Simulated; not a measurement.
System: EuH2, space group P6_3/mmc.

```yaml
crystal:
  lattice:
    - [4.00061, 0.00000, 0.00000]
    - [-4.00061, 6.92925, 0.00000]
    - [0.00000, 0.00000, 5.48268]
  atoms:
    - { symbol: Eu, position: [0.33333, 0.33333, 0.25000] }
    - { symbol: Eu, position: [0.33333, 0.83333, 0.25000] }
    - { symbol: Eu, position: [0.66667, 0.16667, 0.75000] }
    - { symbol: Eu, position: [0.66667, 0.66667, 0.75000] }
    - { symbol: H, position: [0.66667, 0.16667, 0.25000] }
    - { symbol: H, position: [0.66667, 0.66667, 0.25000] }
    - { symbol: H, position: [0.33333, 0.33333, 0.75000] }
    - { symbol: H, position: [0.33333, 0.83333, 0.75000] }
    - { symbol: H, position: [0.00000, 0.00000, 0.00000] }
    - { symbol: H, position: [0.00000, 0.50000, 0.00000] }
    - { symbol: H, position: [0.00000, 0.00000, 0.50000] }
    - { symbol: H, position: [0.00000, 0.50000, 0.50000] }
```

Method: PBEsol with U = 6 eV on Eu f; plane-wave spin-polarised DFT, collinear, default PAW files, self-consistent single point. Run with cutoff 420 eV, 12×6×8 k-mesh, Fermi-Dirac occupations, smearing width 0.1 eV, initial order antiferro q=(0,1/2,0) +--+, supercell matrix ([1, 0, 0], [0, 2, 0], [0, 0, 1]), start orbitals atoms, PAW set soft 2, starting moments 7 -7 -7 7 0 0 0 0 0 0 0 0 μB. Functional: PBEsol with U = 6 eV on Eu f. The cell is a computed entry of a database, at its computed volume; whether it is the phase that this substance takes at low temperature was not checked, so the results belong to this structure alone. The 4f shell is half filled, so it carries no orbital moment to first order.

**Question.** Predict the site moment.

By Hund's rule a half-filled 4f shell holds seven parallel spins, so Eu carries about 7 μB. Opposed moments of equal size cancel, so the cell has no net moment. Symmetry leaves 3 kinds of site among the 12 atoms, and equivalent atoms carry values of equal size. Of the site moment by atom, the largest in size is 6.63 μB, on Eu1.

Site moment by atom:

| atom | site moment (μB) |
| --- | --- |
| Eu1 | 6.63 |
| Eu2 | -6.63 |
| Eu3 | -6.63 |
| Eu4 | 6.63 |
| H5 | 0.01 |
| H6 | -0.01 |
| H7 | -0.01 |
| H8 | 0.01 |
| H9 | 0.00 |
| H10 | 0.00 |
| H11 | 0.00 |
| H12 | 0.00 |

Cost of the run (SCF, PBEsol+U, spin-polarised, EuH2, 12 atoms, k-mesh 12×6×8, cutoff 420 eV): 2.9 min of wall time on 4 threads of Arm Neoverse V1, shared host.

[Logs and program files are shortened in this print: banners, set-up blocks, solver, clock and traceback lines can be left out without a mark of their own.]

[Logs are printed without paths, hosts, clocks, repeated set-up lines and the standing remarks that a program may print on its own settings, such as how far it seeks lower states.]

[Hosts, paths, dates, database ids (printed as entryN), source tags and the programs' standing remarks are cut or masked in the printed files.]

[Where a cell is said to come from a database of computed structures, the database is the Materials Project.]
